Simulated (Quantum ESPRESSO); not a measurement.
# The (110) face of bcc K (4-atom slab): surface electronic structure, part 6 of 8

Aim: the bands that angle-resolved photoemission would see on the (110) face of bcc K (4-atom slab), and the vacuum level.

Quantum ESPRESSO 7.5; DFT, PBE, plane waves, ultrasoft GBRV pseudopotentials, scalar-relativistic.

So far, work function, upper face (eV): step 7 (planar potential and vacuum level) 2.40.

**8. Projected DOS and spectra**

projwfc.x splits the states by atom and shell, which the spectra need, since each shell has its own cross section.

File projwfc.in:

```
&projwfc
  prefix = 'pes'
  outdir = './tmp'
  filpdos = 'pes'
  ngauss = 0
  degauss = 0.01102
  DeltaE = 0.05
  Emin = -29.68
  Emax = 12.32
/
```

Command:

```bash
$ OMP_NUM_THREADS=1 mpirun -n 4 projwfc.x -in projwfc.in > projwfc.out
```

What it wrote:

```text
[banner, memory and clock lines left out]
Program PROJWFC v.7.5 starts

          URL

     ./tmp/pes.save/

     IMPORTANT: XC functional enforced from input :
     Exchange-correlation= PBE
                           (   1   4   3   4   0   0   0)
     Any further DFT definition will be discarded
     Please, verify this is what you really want

     negative rho (up, down):  1.462E-08 0.000E+00

     Gaussian broadening (read from input): ngauss,degauss=   0    0.011020

     Calling projwave ....
     one sub-group per band group will be used

     linear algebra parallelized on   4 procs

  Problem Sizes
  natomwfc =           32
  nx       =           16
  nbnd     =           34
  nkstot   =          100
  npwx     =         3394
  nkb      =           72

     Atomic states used for projection
     (read from pseudopotential files):

     state #   1: atom   1 (K  ), wfc  1 (l=0 m= 1)
     state #   2: atom   1 (K  ), wfc  2 (l=1 m= 1)
     state #   3: atom   1 (K  ), wfc  2 (l=1 m= 2)
     state #   4: atom   1 (K  ), wfc  2 (l=1 m= 3)
     state #   5: atom   1 (K  ), wfc  3 (l=0 m= 1)
     state #   6: atom   1 (K  ), wfc  4 (l=1 m= 1)
     state #   7: atom   1 (K  ), wfc  4 (l=1 m= 2)
     state #   8: atom   1 (K  ), wfc  4 (l=1 m= 3)
     state #   9: atom   2 (K  ), wfc  1 (l=0 m= 1)
     state #  10: atom   2 (K  ), wfc  2 (l=1 m= 1)
     state #  11: atom   2 (K  ), wfc  2 (l=1 m= 2)
     state #  12: atom   2 (K  ), wfc  2 (l=1 m= 3)
     state #  13: atom   2 (K  ), wfc  3 (l=0 m= 1)
     state #  14: atom   2 (K  ), wfc  4 (l=1 m= 1)
     state #  15: atom   2 (K  ), wfc  4 (l=1 m= 2)
     state #  16: atom   2 (K  ), wfc  4 (l=1 m= 3)
[...]
state #  25: atom   4 (K  ), wfc  1 (l=0 m= 1)
     state #  26: atom   4 (K  ), wfc  2 (l=1 m= 1)
     state #  27: atom   4 (K  ), wfc  2 (l=1 m= 2)
     state #  28: atom   4 (K  ), wfc  2 (l=1 m= 3)
     state #  29: atom   4 (K  ), wfc  3 (l=0 m= 1)
     state #  30: atom   4 (K  ), wfc  4 (l=1 m= 1)
     state #  31: atom   4 (K  ), wfc  4 (l=1 m= 2)
     state #  32: atom   4 (K  ), wfc  4 (l=1 m= 3)

 k =   0.0000000000  0.0000000000  0.0000000000
==== e(   1) =   -31.99396 eV ====
     psi = 0.491*[#   1]+0.491*[#  25]+0.006*[#  14]+0.006*[#  22]+0.002*[#  13]
          +0.002*[#  21]+0.001*[#   5]+0.001*[#  29]
    |psi|^2 = 1.000
==== e(   2) =   -31.99396 eV ====
     psi = 0.489*[#   1]+0.489*[#  25]+0.009*[#  14]+0.009*[#  22]+0.001*[#   5]
          +0.001*[#  29]
    |psi|^2 = 1.000
==== e(   3) =   -31.78859 eV ====
     psi = 0.482*[#   9]+0.482*[#  17]+0.007*[#   6]+0.007*[#  14]+0.007*[#  22]
          +0.007*[#  30]+0.002*[#  13]+0.002*[#  21]+0.002*[#   5]+0.002*[#  29]

    |psi|^2 = 1.000
==== e(   4) =   -31.78622 eV ====
     psi = 0.488*[#   9]+0.488*[#  17]+0.007*[#  14]+0.007*[#  22]+0.004*[#   6]
          +0.004*[#  30]
    |psi|^2 = 1.000
==== e(   5) =   -15.48538 eV ====
     psi = 0.491*[#   2]+0.491*[#  26]+0.004*[#  10]+0.004*[#  18]+0.003*[#  14]
          +0.003*[#  22]+0.001*[#  13]+0.001*[#  21]
    |psi|^2 = 1.000
==== e(   6) =   -15.48527 eV ====
     psi = 0.492*[#   2]+0.492*[#  26]+0.003*[#  14]+0.003*[#  22]+0.003*[#  10]
          +0.003*[#  18]
    |psi|^2 = 1.000
==== e(   7) =   -15.43572 eV ====
     psi = 0.324*[#   4]+0.324*[#  28]+0.162*[#   3]+0.162*[#  27]+0.009*[#   8]
          +0.009*[#  32]+0.005*[#   7]+0.005*[#  31]
    |psi|^2 = 1.000
==== e(   8) =   -15.43558 eV ====
     psi = 0.324*[#   4]+0.324*[#  28]+0.162*[#   3]+0.162*[#  27]+0.009*[#   8]
          +0.009*[#  32]+0.005*[#   7]+0.005*[#  31]
    |psi|^2 = 1.000
==== e(   9) =   -15.42995 eV ====
     psi = 0.326*[#   3]+0.326*[#  27]+0.163*[#   4]+0.163*[#  28]+0.007*[#   7]
          +0.007*[#  31]+0.004*[#   8]+0.004*[#  32]
    |psi|^2 = 1.000
==== e(  10) =   -15.42989 eV ====
     psi = 0.326*[#   3]+0.326*[#  27]+0.163*[#   4]+0.163*[#  28]+0.007*[#   7]
          +0.007*[#  31]+0.004*[#   8]+0.004*[#  32]
    |psi|^2 = 1.000
==== e(  11) =   -15.28104 eV ====
     psi = 0.488*[#  10]+0.488*[#  18]+0.004*[#   2]+0.004*[#  26]+0.004*[#  14]
          +0.004*[#  22]+0.002*[#   6]+0.002*[#  30]+0.001*[#  13]+0.001*[#  21]

    |psi|^2 = 1.000
==== e(  12) =   -15.25009 eV ====
     psi = 0.325*[#  12]+0.325*[#  20]+0.162*[#  11]+0.162*[#  19]+0.008*[#  16]
          +0.008*[#  24]+0.004*[#  15]+0.004*[#  23]
    |psi|^2 = 1.000
==== e(  13) =   -15.24383 eV ====
     psi = 0.488*[#  10]+0.488*[#  18]+0.003*[#   6]+0.003*[#  14]+0.003*[#  22]
          +0.003*[#  30]+0.003*[#   2]+0.003*[#  26]+0.002*[#   5]+0.002*[#  29]
          +0.001*[#  13]+0.001*[#  21]
    |psi|^2 = 1.000
==== e(  14) =   -15.23767 eV ====
     psi = 0.323*[#  12]+0.323*[#  20]+0.162*[#  11]+0.162*[#  19]+0.010*[#  16]
          +0.010*[#  24]+0.005*[#  15]+0.005*[#  23]
    |psi|^2 = 1.000
==== e(  15) =   -15.23105 eV ====
     psi = 0.324*[#  11]+0.324*[#  19]+0.162*[#  12]+0.162*[#  20]+0.009*[#  15]
          +0.009*[#  23]+0.004*[#  16]+0.004*[#  24]
    |psi|^2 = 1.000
==== e(  16) =   -15.23100 eV ====
     psi = 0.328*[#  11]+0.328*[#  19]+0.164*[#  12]+0.164*[#  20]+0.006*[#  15]
          +0.006*[#  23]+0.003*[#  16]+0.003*[#  24]
    |psi|^2 = 1.000
[...]
+0.018*[#  30]+0.007*[#   9]+0.007*[#  17]+0.003*[#  14]+0.003*[#  22]
          +0.002*[#   1]+0.002*[#  25]
[...]
+0.095*[#  21]+0.005*[#   1]+0.005*[#  25]+0.004*[#   6]+0.004*[#  30]
          +0.003*[#   9]+0.003*[#  17]
[...]
+0.065*[#  21]+0.036*[#   6]+0.036*[#  30]+0.003*[#   1]+0.003*[#  25]
          +0.003*[#  10]+0.003*[#  18]+0.003*[#   9]+0.003*[#  17]
[...]
+0.120*[#  29]+0.012*[#  14]+0.012*[#  22]+0.002*[#   2]+0.002*[#  26]
          +0.002*[#   9]+0.002*[#  17]
[...]
+0.006*[#  18]+0.005*[#   5]+0.005*[#  29]+0.003*[#  13]+0.003*[#  21]
          +0.002*[#   2]+0.002*[#  26]
[...]
+0.020*[#  29]+0.003*[#   9]+0.003*[#  17]+0.001*[#  10]+0.001*[#  18]

[...]
+0.044*[#  21]+0.013*[#   6]+0.013*[#  30]+0.003*[#   9]+0.003*[#  17]
          +0.002*[#   1]+0.002*[#  25]+0.002*[#   2]+0.002*[#  26]
[...]
+0.019*[#  21]+0.007*[#   5]+0.007*[#  29]+0.002*[#   9]+0.002*[#  17]

[...]
+0.014*[#  29]+0.002*[#   1]+0.002*[#   9]+0.002*[#  17]+0.002*[#  25]
          +0.002*[#  10]+0.002*[#  18]
[...]
psi = 0.003*[#   5]+0.003*[#  29]
[...]
psi = 0.001*[#   8]+0.001*[#  32]
[...]
psi = 0.003*[#  13]+0.003*[#  21]
[...]
+0.001*[#  13]+0.001*[#  21]
[...]
psi = 0.009*[#   8]+0.009*[#  32]+0.006*[#  16]+0.006*[#  24]
[...]
psi = 0.002*[#  16]+0.002*[#  24]
[...]
+0.001*[#  22]
[...]
+0.001*[#   8]+0.001*[#  32]
[...]
+0.001*[#  14]+0.001*[#  22]
[...]
k =   0.0000000000  0.1515228886  0.0000000000
[...]
+0.006*[#  22]
[...]
+0.006*[#  22]
[...]
+0.003*[#  22]
[...]
+0.003*[#  18]
[...]
+0.001*[#  11]+0.001*[#  13]+0.001*[#  19]+0.001*[#  21]
[...]
+0.002*[#  16]+0.002*[#  24]+0.001*[#   2]+0.001*[#  26]
[...]
+0.001*[#  13]+0.001*[#  21]+0.001*[#   8]+0.001*[#  32]
[...]
+0.001*[#   9]+0.001*[#  17]
[...]
+0.001*[#   7]+0.001*[#  31]
[...]
+0.003*[#  15]+0.003*[#  23]+0.003*[#  14]+0.003*[#  22]
[...]
k =   0.0000000000  0.2272843329  0.0000000000
[...]
+0.001*[#  21]+0.001*[#  24]+0.001*[#   2]+0.001*[#  26]
[...]
+0.001*[#   6]+0.001*[#  30]
[...]
+0.001*[#   2]+0.001*[#  26]+0.001*[#  16]+0.001*[#  24]
[...]
+0.004*[#   5]+0.004*[#  29]+0.002*[#  15]+0.002*[#  23]
[...]
+0.005*[#   5]+0.005*[#  29]+0.001*[#   2]+0.001*[#  26]
[...]
+0.003*[#   1]+0.003*[#  25]+0.001*[#   7]+0.001*[#  31]
[...]
+0.003*[#   9]+0.003*[#  17]+0.002*[#  14]+0.002*[#  22]
[...]
+0.002*[#   5]+0.002*[#  29]+0.001*[#   9]+0.001*[#  17]
[...]
k =   0.0000000000  0.3030457772  0.0000000000
[...]
+0.005*[#   1]+0.005*[#  25]+0.002*[#   9]+0.002*[#  17]
[...]
+0.003*[#   5]+0.003*[#  29]+0.002*[#  16]+0.002*[#  24]
[...]
k =   0.0000000000  0.3788072215  0.0000000000
[...]
k =   0.0000000000  0.4545686657  0.0000000000
[...]
psi = 0.496*[#   9]+0.496*[#  17]+0.002*[#   8]+0.002*[#  32]
[...]
k =   0.0000000000 -0.5303301100  0.0000000000
[...]
psi = 0.497*[#   1]+0.497*[#  25]+0.002*[#  16]+0.002*[#  24]
[...]
psi = 0.497*[#   1]+0.497*[#  25]+0.002*[#  16]+0.002*[#  24]
[...]
k =   0.0714285714  0.1010152337  0.0000000000
[...]
k =   0.0714285714  0.1767766780  0.0000000000
[...]
k =   0.0714285714  0.2525381222  0.0000000000
[...]
psi = 0.496*[#   4]+0.496*[#  28]+0.001*[#   5]+0.001*[#  29]
[...]
psi = 0.492*[#   3]+0.492*[#  27]+0.006*[#   7]+0.006*[#  31]
[...]
psi = 0.493*[#   3]+0.493*[#  27]+0.006*[#   7]+0.006*[#  31]
[...]
k =   0.0714285714  0.3282995665  0.0000000000
[...]
psi = 0.150*[#   5]+0.150*[#  29]+0.116*[#  14]+0.116*[#  22]+0.107*[#   
[... cut ...]
[#  15]+0.005*[#  23]+0.002*[#   2]+0.001*[#   6]
          +0.002*[#  26]+0.001*[#  30]
[...]
+0.001*[#   1]+0.001*[#  25]
[...]
+0.001*[#  10]+0.001*[#  18]
[...]
+0.016*[#  13]+0.016*[#  21]+0.008*[#   7]+0.008*[#  31]
[...]
+0.003*[#  15]+0.003*[#  23]
[...]
+0.010*[#  15]+0.010*[#  23]+0.010*[#   7]+0.010*[#  31]
[...]
+0.002*[#   7]+0.002*[#  31]
[...]
+0.002*[#  15]+0.002*[#  23]+0.001*[#   6]+0.001*[#  30]
[...]
+0.002*[#   5]+0.002*[#  14]+0.002*[#  22]+0.002*[#  29]
[...]
k =   0.4285714286  0.3788070691  0.0000000000
[...]
+0.002*[#  29]+0.001*[#  15]
[...]
psi = 0.496*[#   2]+0.496*[#  26]+0.001*[#  15]+0.001*[#  23]
[...]
psi = 0.497*[#   4]+0.497*[#  28]
[...]
psi = 0.497*[#   4]+0.497*[#  28]
[...]
+0.003*[#  17]+0.002*[#  11]+0.002*[#  19]+0.001*[#   1]
[...]
+0.001*[#  32]
[...]
+0.004*[#  16]+0.004*[#  24]+0.003*[#   7]+0.003*[#  31]
[...]
+0.001*[#  31]
[...]
+0.005*[#   7]+0.005*[#  31]+0.005*[#  16]+0.005*[#  24]
[...]
+0.001*[#  16]+0.001*[#  24]
[...]
+0.002*[#   6]+0.002*[#  16]+0.002*[#  24]+0.002*[#  30]
[...]
k =   0.4285714286  0.4545685134  0.0000000000
[...]
+0.003*[#  32]+0.001*[#  16]+0.001*[#  24]
[...]
+0.003*[#  32]+0.001*[#  16]+0.001*[#  24]
[...]
+0.001*[#  23]+0.001*[#   8]+0.001*[#  32]
[...]
+0.006*[#  21]+0.001*[#   6]+0.001*[#  30]
[...]
+0.002*[#  31]
[...]
+0.002*[#  31]
[...]
psi = 0.496*[#   2]+0.496*[#  26]+0.001*[#  15]+0.001*[#  23]
[...]
psi = 0.496*[#   2]+0.496*[#  26]
[...]
+0.001*[#  18]
[...]
psi = 0.480*[#   4]+0.480*[#  28]+0.017*[#   3]+0.017*[#  27]
[...]
+0.011*[#  20]+0.004*[#  15]+0.004*[#  23]
[...]
+0.001*[#   6]+0.001*[#  30]
[...]
psi = 0.296*[#  12]+0.296*[#  20]+0.201*[#  10]+0.201*[#  18]
    |psi|^2 = 1.000
==== e(  14) =   -15.26908 eV ====
     psi = 0.435*[#  12]+0.435*[#  20]+0.037*[#  11]+0.037*[#  19]+0.026*[#  10]
          +0.026*[#  18]
    |psi|^2 = 1.000
==== e(  15) =   -15.25323 eV ====
     psi = 0.272*[#  10]+0.272*[#  18]+0.190*[#  12]+0.190*[#  20]+0.032*[#  11]
[...]
|psi|^2 = 1.000
==== e(  16) =   -15.24361 eV ====
     psi = 0.447*[#  10]+0.447*[#  18]+0.037*[#  12]+0.037*[#  20]+0.010*[#  11]
          +0.010*[#  19]+0.002*[#  14]+0.002*[#  22]
    |psi|^2 = 1.000
==== e(  17) =     0.76950 eV ====
     psi = 0.255*[#  15]+0.255*[#  23]+0.094*[#  13]+0.094*[#  21]+0.089*[#   7]
[...]
+0.004*[#  11]+0.004*[#  19]+0.002*[#  16]+0.002*[#  24]+0.001*[#   3]
          +0.001*[#  27]
    |psi|^2 = 0.964
==== e(  18) =     1.05893 eV ====
     psi = 0.214*[#   7]+0.214*[#  31]+0.139*[#  16]+0.139*[#  24]+0.069*[#  13]
          +0.069*[#  21]+0.019*[#   8]+0.019*[#  32]+0.010*[#  14]+0.010*[#  22]
          +0.008*[#   5]+0.008*[#  29]+0.004*[#  15]+0.004*[#  23]+0.003*[#   3]
          +0.003*[#  27]+0.002*[#   9]+0.002*[#  17]
    |psi|^2 = 0.941
==== e(  19) =     1.07528 eV ====
     psi = 0.228*[#  15]+0.228*[#  23]+0.077*[#   5]+0.077*[#  29]+0.046*[#   7]
          +0.046*[#  31]+0.044*[#  16]+0.044*[#  24]+0.043*[#   8]+0.043*[#  32]
          +0.018*[#  14]+0.018*[#  22]+0.014*[#   6]+0.014*[#  30]+0.003*[#  11]
          +0.003*[#  19]
    |psi|^2 = 0.950
==== e(  20) =     1.34310 eV ====
     psi = 0.144*[#   7]+0.144*[#  31]+0.125*[#   8]+0.125*[#  32]+0.058*[#  15]
          +0.058*[#  23]+0.051*[#  16]+0.051*[#  24]+0.046*[#  14]+0.046*[#  22]
          +0.017*[#   5]+0.017*[#  29]+0.011*[#  13]+0.011*[#  21]+0.010*[#   6]
          +0.010*[#  30]+0.001*[#   3]+0.001*[#  27]
    |psi|^2 = 0.931
==== e(  21) =     1.59753 eV ====
     psi = 0.123*[#   7]+0.123*[#  31]+0.085*[#   5]+0.085*[#  29]+0.072*[#   8]
          +0.072*[#  32]+0.058*[#  16]+0.058*[#  24]+0.038*[#  14]+0.038*[#  22]
          +0.033*[
```

It took 2.9 s on 4 MPI ranks of Intel Xeon 6975P-C (Granite Rapids), shared host; 11 s of CPU time.

Numbers from this step:

```yaml
share_of_occupied_states_in_no_projected_shell: 0.0016 of the occupied states in the window
dos_at_the_fermi_level: 3.323 states/eV/cell
```

The DOS has structure finer than the step of the table below, so its rows give means over 1 eV, whole bins alone (the curve runs from -17.8 to 3.62 eV). Peaks (eV: height): total -15.7: 56.5, 3.2: 10.7; K 4p 1.5: 4.91; K 4s -1.0: 1.16, -0.1: 1.30, 2.5: 0.967; K 3p -15.7: 55.9.

Table of DOS by E, zero at the Fermi level; means over each step; values in states/eV/cell:

```csv
E (eV),total,K 4p,K 4s,K 3p
-17,0,0,0,0
-16,20.8,0.187,0.0232,20.6
-15,3.22,0.0345,0.00383,3.18
-14,0,0,0,0
-13,0,0,0,0
-12,0,0,0,0
-11,0,0,0,0
-10,0,0,0,0
-9,0,0,0,0
-8,0,0,0,0
-7,0,0,0,0
-6,0,0,0,0
-5,0,0,0,0
-4,0,0,0,0
-3,0,0,2.3e-6,0
-2,0.550,0.144,0.405,0
-1,1.98,0.978,0.990,0
0,3.21,1.97,1.16,0
1,5.32,3.97,0.870,0
2,6.82,3.96,0.845,0
3,8.88,2.95,0.821,0
```

Simulated valence spectra by photon energy, shown to 13 eV, since a deeper line would dwarf them at some energies; the 100 % can be that line's tail at the edge; this run's widths, added to any smearing of the DOS itself: Gaussian 0.2 eV, Lorentzian 0.2 eV plus 0.03 an eV of depth. Table of intensity by binding energy, zero at the Fermi level; values in % of the maximum within 13 eV:

```csv
binding energy (eV),21.2 eV,100 eV,1253.6 eV,1486.7 eV,8047.8 eV
-1.0,2.50,3.71,3.90,4.05,3.52
-0.5,6.46,5.28,5.91,6.30,7.52
0.0,61.9,25.3,31.8,35.5,61.9
0.5,98.5,37.7,48.8,54.8,99.0
1.0,90.4,33.7,45.7,51.6,96.4
1.5,66.1,24.4,35.9,40.7,78.8
2.0,27.6,12.0,18.6,21.0,39.5
2.5,4.93,6.01,6.87,7.26,7.84
3.0,2.00,5.53,5.71,5.85,4.06
3.5,1.16,5.68,5.68,5.76,3.17
4.0,0.774,6.02,5.94,5.98,2.86
4.5,0.556,6.48,6.34,6.37,2.79
5.0,0.421,7.03,6.85,6.87,2.84
5.5,0.330,7.69,7.48,7.49,2.97
6.0,0.266,8.47,8.22,8.22,3.18
6.5,0.219,9.38,9.10,9.10,3.45
7.0,0.184,10.5,10.1,10.1,3.78
7.5,0.156,11.7,11.4,11.4,4.20
8.0,0.135,13.3,12.9,12.9,4.72
8.5,0.117,15.2,14.7,14.7,5.36
9.0,0.103,17.5,17.0,17.0,6.15
9.5,0.0912,20.4,19.8,19.8,7.16
10.0,0.0814,24.0,23.4,23.4,8.44
10.5,0.0730,28.8,28.1,28.1,10.1
11.0,0.0659,35.1,34.4,34.4,12.4
11.5,-,43.8,43.1,43.0,15.5
12.0,-,56.1,55.4,55.4,19.9
12.5,-,74.5,74.0,74.0,26.6
```

Maxima picked by a test of local sharpness, so broad peaks and shoulders can be missing; peaks within 0.45 eV of a curve's cut are left out. Valence peaks, by row:

```csv
photon energy (eV),binding energy (eV),height (% of the maximum within 13 eV),main shell,its share (%)
21.2,0.601,98.8,K 4s,80.24
21.2,0.251,100,K 4s,76.54
100,15.75,6136,K 3p,99.97
100,0.251,38.87,K 4s,58.22
1254,15.7,5668,K 3p,99.96
1254,0.251,49.32,K 4s,73.93
1487,15.7,5653,K 3p,99.96
1487,0.601,54.98,K 4s,78.76
1487,0.251,55.29,K 4s,76.79
8048,15.7,2006,K 3p,99.87
8048,0.651,100,K 4s,95.84
8048,0.301,99.23,K 4s,95.41
```

Window up to 3.6 eV. Shell moments, by row:

| element | shell | occupied states an atom | centre of occupied part (eV) | rms width of occupied part (eV) | centre up to the window's top (eV) | rms width up to the window's top (eV) |
| --- | --- | --- | --- | --- | --- | --- |
| K | 4s | 0.4988 | -1.124 | 1.802 | 0.6516 | 1.971 |
| K | 3p | 5.94 | -15.68 | 0.1484 | -15.68 | 0.1484 |
| K | 4p | 0.5507 | -2.175 | 4.529 | 1.22 | 2.432 |

Broadened DOS, unweighted empty DOS against E, zero at the Fermi level; read off at these points:

```csv
E (eV),"broadened DOS, unweighted empty DOS (states/eV/cell)"
-0.93,4.0e-5
-0.73,0.00152
-0.53,0.0267
-0.33,0.224
-0.13,0.937
-0.03,1.52
0.07,2.16
0.17,2.76
0.37,3.58
0.57,4.14
0.77,4.73
0.97,5.28
1.17,5.80
1.37,6.31
1.57,6.63
1.77,6.76
1.97,6.90
2.07,6.94
2.27,6.83
2.47,6.78
2.67,7.41
2.87,8.67
3.07,9.68
```

The spectra weight each projected shell by its atomic cross section (Dirac–Hartree–Slater) and angular factor, for linear light with the analyser at 10° from the polarisation. Broadening, on top of any smearing of the DOS itself: a Gaussian of 0.2 eV and a Lorentzian of 0.2 eV plus 0.03 times the binding energy (full widths), Fermi edge at 300 K. Each atom is damped by exp[−depth/(λ cos θ)], θ = 75° from the normal, λ from the universal curve. Curves are cut 10 eV under the photon energy, above any shell that the free atom's threshold puts out of reach, or at the lower edge of the window: 11.2 eV at 21.2 eV, 17.8 eV at 100 eV, 17.8 eV at 1253.6 eV, 17.8 eV at 1486.7 eV and 17.8 eV at 8047.8 eV. Dipole terms alone, which is rough above 3 keV; no background, satellites or final-state effects.

Share of each shell in the spectrum's area (%), by photon energy:

```csv
shell,21.2 eV,100 eV,1253.6 eV,1486.7 eV,8047.8 eV
K 4s,82.8,0.6,1.0,1.2,7.2
K 3p,0.0,99.1,98.7,98.6,92.6
K 4p,17.2,0.3,0.2,0.2,0.2
```

Cross sections used, in Mb an electron:

| shell | 21.2 eV | 100 eV | 1253.6 eV | 1486.7 eV | 8047.8 eV |
| --- | --- | --- | --- | --- | --- |
| K 4s | 0.052 | 0.010 | 1.3e-4 | 9.0e-5 | 1.6e-6 |
| K 3p | - | 0.20 | 0.0013 | 8.2e-4 | 3.4e-6 |
| K 4p | 0.019 | 0.0055 | 3.1e-5 | 1.9e-5 | 8.1e-8 |

At the Fermi level the DOS is 3.32 states/eV a cell, and on the broadened curves K 4p holds 61 % of the total there.

[end of part 6 of 8]

[Logs are printed without paths, hosts, clocks, repeated set-up lines and the standing remarks that a program may print on its own settings, such as how far it seeks lower states.]

[Hosts, paths, dates, database ids (printed as entryN), source tags and the programs' standing remarks are cut or masked in the printed files.]

[Maps of the electrostatic potential energy from the unnamed code leave out the sawtooth potential of an applied field or a dipole correction, so their vacuum need not be flat; work functions include it.]
